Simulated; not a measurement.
# H_O in SnO2 (P4_2/mnm), charge +1, part 2 of 2

How does the lattice of SnO2 (P4_2/mnm) respond to H_O at charge +1, and which states lie at the filling edge? The model is a cell of 36 host atoms with 1 O taken out and 1 H put in.

Plane-wave PAW DFT, PBEsol; relaxation and single points of a defect supercell at fixed charge in a uniform background.

So far: Set-up; Geometry, PBEsol.

**3. Single point**

Level of this step: plane-wave PAW DFT, PBEsol; single point of a charged defect supercell on the structure relaxed with PBEsol.

This run also reports how far each state near the gap is spread.

Contents of qp1.point/input.yaml:

```yaml
crystal:
  checkpoint: "../qp1.relax.run"
  host: checkpoint
total_charge: 1
basis:
  ecutwfc: 420
  xc_grid: 2
hamiltonian:
  xc: pbesol
kpoints:
  mp_grid: { grid: [1, 1, 1], shift: [0.25, 0.25, 0.25] }
scf:
  occupations: { method: fixed }
  max_iter: 60
output:
  forces: true
  eigenvalues: true
  charged_corrections:
    epsilon: [4.59, 4.59, 4.9]
    static_epsilon: [13.49, 13.49, 10.42]
    defect_position: [0.5, 0.694028, 0.5]
  eigenstates: { localisation: true }
  populations: true
  band_densities: [{ bands: [v1, v1] }, { bands: [c1, c1] }]
  write_density: true
  write_potential: true
  volumetric_format: npy
  elf: true
checkpoint:
  read: "../qp1.relax.run"
  write: "../qp1.point.run"
  compress: false
  write_wavefunctions: false
  write_every: 100000
```

The run is started by

```sh
$ dft run input.yaml --threads 2 --pin off --max-ram 3768MiB --backend cpu --events-out ev --progress --plain --runs-dir out
```

Numbers of over 12 decimals in the logs are rounded to 6 here.

What it wrote:

```text
[...]
crystal.checkpoint: the structure is that of <dir>, a `relax` run, at its step 10: its result, under pbesol at a charge of 1 e; 36 atoms read, 0 with a starting moment; crystal.structure_sha256 for this input is
[...]
Crystal: 36 atoms, lattice volume = 438.258 Å³
Basis set: ecut = 420 eV, 8561 PW (Γ), exchange–correlation on 96×96×144 points (8 copies of the dense FFT grid, shifted against one another)
Bands: 189, of which v1, the nominal top of the filled ones, is band 153 counted from 1 (152 counted from 0)
Symmetry: 1 space group operations
[...]
k-points: 1
[...]
Stability of the state it starts from, as read at its close in the unpolarized treatment: not read negative (Ritz values of 1 − χ₀K, real part plus size of imaginary part, from 1.2 to 1.7, by its mixing steps under no symmetry)
[...]
SCF iter   1: F=—  HF=-84322.685253 eV  |F-HF|=—  |Δ(HF+E_count)|=         —  Δρ=4.39e-6  dr2=7.65e-8  ethr=7.91e-11  ⟨swp⟩=3.0  Hψ=471  notcnv=0
[...]
SCF iter   2: F=-84322.685253 eV  HF=-84322.685253 eV  |F-HF|=2.81e-9  |Δ(HF+E_count)|=   8.54e-9  Δρ=1.68e-6  dr2=1.30e-8  ethr=2.50e-11  ⟨swp⟩=8.0  Hψ=1101  notcnv=0
SCF 1 converged in 2 iterations: F = -84322.685253 eV  dr2 = 1.30e-8
[...]
SCF converged after 2 iterations
Free energy (F): -84322.685253 eV
[...]
Internal energy: -84322.685253 eV  (E = F + TS)
E sigma→0 (E₀):  -84322.685253 eV
Fermi energy:    8.628477 eV
[...]
--- Forces (eV/Å), atoms counted from 1 ---
  atom   1  Sn    -0.00197613     0.00327420    -0.00032022
  atom   2  Sn    -0.00007547    -0.00582221     0.00217912
  [... 11 atoms left out ...]
  atom  14  Sn    -0.00157873     0.00132010     0.00048464
  [... 1 atom left out ...]
  atom  16  Sn    -0.00191746     0.00085042     0.00749657
  [... 1 atom left out ...]
  atom  18  O     -0.00160257    -0.00319787    -0.00271793
  [... 1 atom left out ...]
  atom  20  H      0.00036888     0.00174703    -0.00547939
  [... 1 atom left out ...]
  atom  22  O      0.00032430     0.00228550    -0.00328258
  [... 1 atom left out ...]
  atom  24  O      0.00264471     0.00161998    -0.00166208
  [... 3 atoms left out ...]
  atom  28  Sn     0.00116423    -0.00101109    -0.00184946
  [... 4 atoms left out ...]
  atom  33  O      0.00065635     0.00015559     0.00163848
  atom  34  O     -0.00025123    -0.00147039     0.00089320
  [... 1 atom left out ...]
  atom  36  O      0.00011315    -0.00041782     0.00196030
  max |Σ_I F_I| component: 1.12e-5 eV/Å
[...]
F Makov-Payne    = n/a  (the rows are of the electrons' constant alone; dft place-levels tells what screens the charge)
[...]
--- Band table (eV) ---
[...]
--- Löwdin populations: 36 sites ---
  site symbol       q [e]
     0     Sn     12.2844
     1     Sn     12.2770
  [... 11 atoms left out ...]
    13     Sn     12.3464
  [... 1 atom left out ...]
    15     Sn     12.3471
  [... 1 atom left out ...]
    17      O      6.7629
  [... 1 atom left out ...]
    19      H      1.2192
  [... 1 atom left out ...]
    21      O      6.7669
  [... 1 atom left out ...]
    23      O      6.7653
  [... 3 atoms left out ...]
    27     Sn     12.3426
  [... 4 atoms left out ...]
    32      O      6.7641
    33      O      6.7677
  [... 1 atom left out ...]
    35      O      6.7667
  spilling = 0.005062 (of n_electrons = 306.000000)
--- Band densities, each state counted as filled ---
  window                                       electrons  max residual (eV)  cut levels
  bands: [v1, v1]                               2.000000             1.9e-9           0
  bands: [c1, c1]                               2.000000             1.4e-4           0
```

Elapsed: 7 s, on 2 threads of Arm Neoverse V2, shared host; peak memory 0.7 GiB.

States next to the filling edge at the first k-point, on the run's own zero (eigenstates.tsv). The participation number counts the atoms that a state is spread over, of 36; bands count from 0.

```tsv
spin	band	energy (eV)	occupation	participation	largest share on	share
both	147	8.196	2.00	19.1	O9	0.09
both	148	8.214	2.00	20.0	O33	0.08
both	149	8.261	2.00	16.4	O8	0.10
both	150	8.293	2.00	10.5	O12	0.18
both	151	8.424	2.00	16.7	O17	0.14
both	152	8.629	2.00	20.3	O5	0.07
both	153	11.437	0.00	32.0	Sn16	0.06
both	154	12.062	0.00	14.0	Sn28	0.17
both	155	12.514	0.00	19.3	Sn16	0.12
both	156	13.289	0.00	30.7	Sn13	0.06
both	157	13.514	0.00	30.3	Sn1	0.05
```

Under PBEsol at one point at (¼, ¼, ¼), the highest filled state is spread over 20 of 36 atoms, and the lowest empty one, 2.81 eV above it, is spread over 32 of 36 atoms.

Valence electrons by atom (Löwdin), nearest atoms first, with the excess over far atoms of the same element, which can also hold differences between inequivalent host sites (the log counts sites from 0):

```tsv
atom	distance from the centre (Å)	electrons	excess
H20	0.03	1.219	-
Sn16	2.12	12.347	0.066
Sn28	2.13	12.343	0.061
Sn14	2.16	12.346	0.065
O18	2.54	6.763	-0.007
O24	2.86	6.765	-0.004
O36	2.86	6.767	-0.003
O34	2.88	6.768	-0.002
```

Smooth density of the highest filled band in the bc plane at fractional x = 0.500, through the centre, with atoms of Sn and O and H within 0.45 Å of it.

Values in units of 1e-2 Å⁻³, 13 rows by 16 columns, each cell a mean:
```
0.0 0.1 0.0 0.0 0.0 0.0 0.0 0.0 0.0 0.0 0.0 0.0 0.0 0.0 0.0 0.0
0.0 0.0 0.0 0.0 0.7 1.1 0.2 0.0 0.0 0.0 0.5 1.3 0.1 0.0 0.0 0.0
0.0 0.0 0.0 0.1 0.9 1.0 0.1 0.0 0.0 0.0 0.5 1.5 0.1 0.0 0.0 0.0
0.0 0.0 0.0 0.0 0.0 0.0 0.0 0.0 0.0 0.0 0.0 0.1 0.0 0.0 0.0 0.0
0.0 0.0 0.0 0.0 0.0 0.0 0.0 0.0 0.0 0.0 0.0 0.0 0.0 0.0 0.0 0.0
0.0 0.0 0.0 0.0 0.0 0.3 0.3 0.0 0.0 0.1 0.2 0.3 0.1 0.1 0.0 0.0
0.1 0.1 0.0 0.2 0.8 1.4 0.9 0.1 0.0 0.2 0.8 1.2 0.4 0.1 0.1 0.1
0.0 0.0 0.0 0.0 0.1 0.0 0.0 0.0 0.0 0.1 0.2 0.2 0.1 0.0 0.0 0.0
0.1 0.1 0.0 0.0 0.0 0.0 0.0 0.0 0.1 0.0 0.0 0.0 0.0 0.0 0.0 0.1
0.0 0.1 0.0 0.0 0.0 0.1 0.1 0.0 0.0 0.0 0.0 0.0 0.0 0.0 0.0 0.0
0.1 0.0 0.0 0.1 1.2 1.6 0.1 0.0 0.0 0.1 0.7 2.0 0.1 0.0 0.0 0.0
0.0 0.0 0.0 0.0 0.2 0.2 0.0 0.0 0.0 0.0 0.1 0.2 0.0 0.0 0.0 0.0
0.1 0.0 0.0 0.0 0.0 0.0 0.0 0.0 0.1 0.0 0.0 0.0 0.0 0.0 0.0 0.1
```
Columns run along b (6.7 Å), rows up along c (9.6 Å). Atoms in or near the plane, at fractional coordinates: Sn at (0.00, 0.17), Sn at (0.50, 0.00), O at (0.30, 0.17), O at (0.69, 0.17), Sn at (0.01, 0.50), Sn at (0.50, 0.33), O at (0.32, 0.50), H at (0.69, 0.50), Sn at (0.00, 0.83), Sn at (0.50, 0.67), O at (0.30, 0.83), O at (0.69, 0.83).

Smooth density of the lowest empty band in the bc plane at fractional x = 0.500, through the centre, with atoms of Sn and O and H within 0.45 Å of it.

Values in units of 1e-2 Å⁻³, 13 rows by 16 columns, each cell a mean:
```
 0.6  0.5  0.3  0.1  0.2  0.4  0.8  0.3  0.0  0.7  0.6  0.2  0.1  0.2  0.4  0.5
-0.3  1.0  0.7  0.3  2.1  3.3  0.9  0.5  0.5  0.5  2.4  3.2  1.2  0.3  1.0  0.2
-0.5  1.0  0.7  0.9  3.7  2.3  0.5  0.3  0.4  0.4  1.8  2.3  1.3  0.5  1.1  0.0
 0.6  0.6  0.3  0.2  0.2  0.3  0.5  0.3  0.1  0.4  0.3  0.2  0.2  0.4  0.6  0.6
 0.3  0.4  0.4  0.3  0.4  0.6  0.6 -0.1 -0.2  0.3  0.4  0.5  0.6  0.6  0.5  0.4
 1.3  1.6  1.3  0.7  1.1  1.0  0.2  0.2  0.2  0.2  0.7  1.6  2.0  2.6  3.0  2.1
-2.2  0.3  1.0  0.4  4.1  8.7  1.8  0.3  1.1  1.6  2.8  4.4  2.8  3.1  3.3  0.0
 1.3  1.1  0.5  0.1  0.9  1.7  0.9  1.9  3.0  3.8  2.9  1.3  0.5  0.7  1.2  1.4
 0.2  0.2  0.2  0.2  0.3  0.8  1.5 -1.2 -2.8  1.5  2.9  1.2  0.2  0.0  0.1  0.1
 0.7  0.7  0.4  0.1  0.2  0.4  0.6  0.7  0.9  1.1  0.8  0.3  0.1  0.2  0.5  0.7
-1.0  0.7  0.7  0.3  2.2  4.1  1.0  0.1  0.3  1.4  7.9  5.2  1.8  0.5  0.8 -0.4
 0.4  0.8  0.5  0.2  0.9  0.8  0.3  0.6  0.6  0.5  1.2  1.6  1.2  0.6  0.9  0.6
 0.3  0.2  0.2  0.2  0.2  0.6  0.9 -0.5 -1.0  0.7  1.0  0.5  0.3  0.3  0.3  0.3
```
Columns run along b (6.7 Å), rows up along c (9.6 Å). Atoms in or near the plane, at fractional coordinates: Sn at (0.00, 0.17), Sn at (0.50, 0.00), O at (0.30, 0.17), O at (0.69, 0.17), Sn at (0.01, 0.50), Sn at (0.50, 0.33), O at (0.32, 0.50), H at (0.69, 0.50), Sn at (0.00, 0.83), Sn at (0.50, 0.67), O at (0.30, 0.83), O at (0.69, 0.83).

ELF in the bc plane at fractional x = 0.500, through the centre, with atoms of Sn and O and H within 0.45 Å of it. It is the smooth field of the valence electrons, not physical close to the nuclei.

Ten even steps from '_' (0.00) to '@' (1.00), each cell a mean:
```
..________......______........______..
........--++++--......::==++==::......
__....--######**--..::++######++::..__
____..==##====##==..::****--##**::..__
____..==##****##==..::**##++##**::..__
......::++####++::....--**##**--......
....____::----::..____..::--::..__....
____________....______..::..__________
....______....::______::::..________..
........::++++--::..::::--++==........
__....::**######==..::==%%@@%%==::::..
____..--##**==##**::::##@@@@@@++::::__
____..::##**++##++::::**@@@@@@++::::__
........==**##++--..::--**%%##--......
......__..----::..__..::::--::____....
____________..::______..::..__________
..________......______..::::..______..
........--++++--......::==++==::......
__....--######**--..::++######++::....
____..==##====##++..::****--##**::..__
____..==##****##==..::**##++##**::..__
......::++####++::....--**##**--......
....____..----::..__....::--::..__....
____________....______......__________
```
Columns run along b (6.7 Å), rows up along c (9.6 Å). Atoms in or near the plane, at fractional coordinates: Sn at (0.00, 0.17), Sn at (0.50, 0.00), O at (0.30, 0.17), O at (0.69, 0.17), Sn at (0.01, 0.50), Sn at (0.50, 0.33), O at (0.32, 0.50), H at (0.69, 0.50), Sn at (0.00, 0.83), Sn at (0.50, 0.67), O at (0.30, 0.83), O at (0.69, 0.83).

**4. What came out**

```yaml
charge: +1
total_moment: none, the run has no spin polarisation
energy_gained_in_the_first_finished_relaxation_of_this_state_as_set_up: 0.96 eV, from the randomly displaced start
largest_displacement_from_the_ideal_sites: 0.09 Å
neighbours_of_h20: Sn 2.10, Sn 2.13, Sn 2.17, O 2.52, O 2.87, O 2.87, O 2.88, O 2.89, O 2.89, O 2.89, O 2.89, O 2.90 Å
move_of_h20_off_its_site: 0.02 Å
highest_filled_state_at_the_first_k_point: spread over 20 of 36 atoms
lowest_empty_state_at_the_first_k_point: 2.81 eV above it, spread over 32 of 36 atoms
```

In words: At charge +1 the cell relaxes by 0.96 eV from its start (a figure that depends in part on that start) in its first finished relaxation; after the last one (PBEsol) atoms stand up to 0.09 Å from the ideal sites; at the first k-point the highest filled state is spread over 20 of 36 atoms and the lowest empty one lies 2.81 eV above it. The energy fell by 0.961 eV from the randomly displaced start; against the sites as typed, Sn14 ends farthest off, by 0.09 Å, once the mean shift is taken out. Limits: one k-point off the zone centre stands for the whole zone; the images are only 6.7 Å apart; PBEsol makes the gap too small and tends to spread out bound carriers; spin–orbit coupling, which can matter with heavy atoms, is left out.

[Logs are printed without paths, hosts, clocks, repeated set-up lines and the standing remarks that a program may print on its own settings, such as how far it seeks lower states.]

[Hosts, paths, dates, database ids (printed as entryN), source tags and the programs' standing remarks are cut or masked in the printed files.]

[A defect's name tells the site on which it was built; relaxed atoms can leave that site.]

[For some hosts the program warned that the k-mesh of the response run may be too coarse for force constants and the static dielectric constant; such warnings are not shown here.]
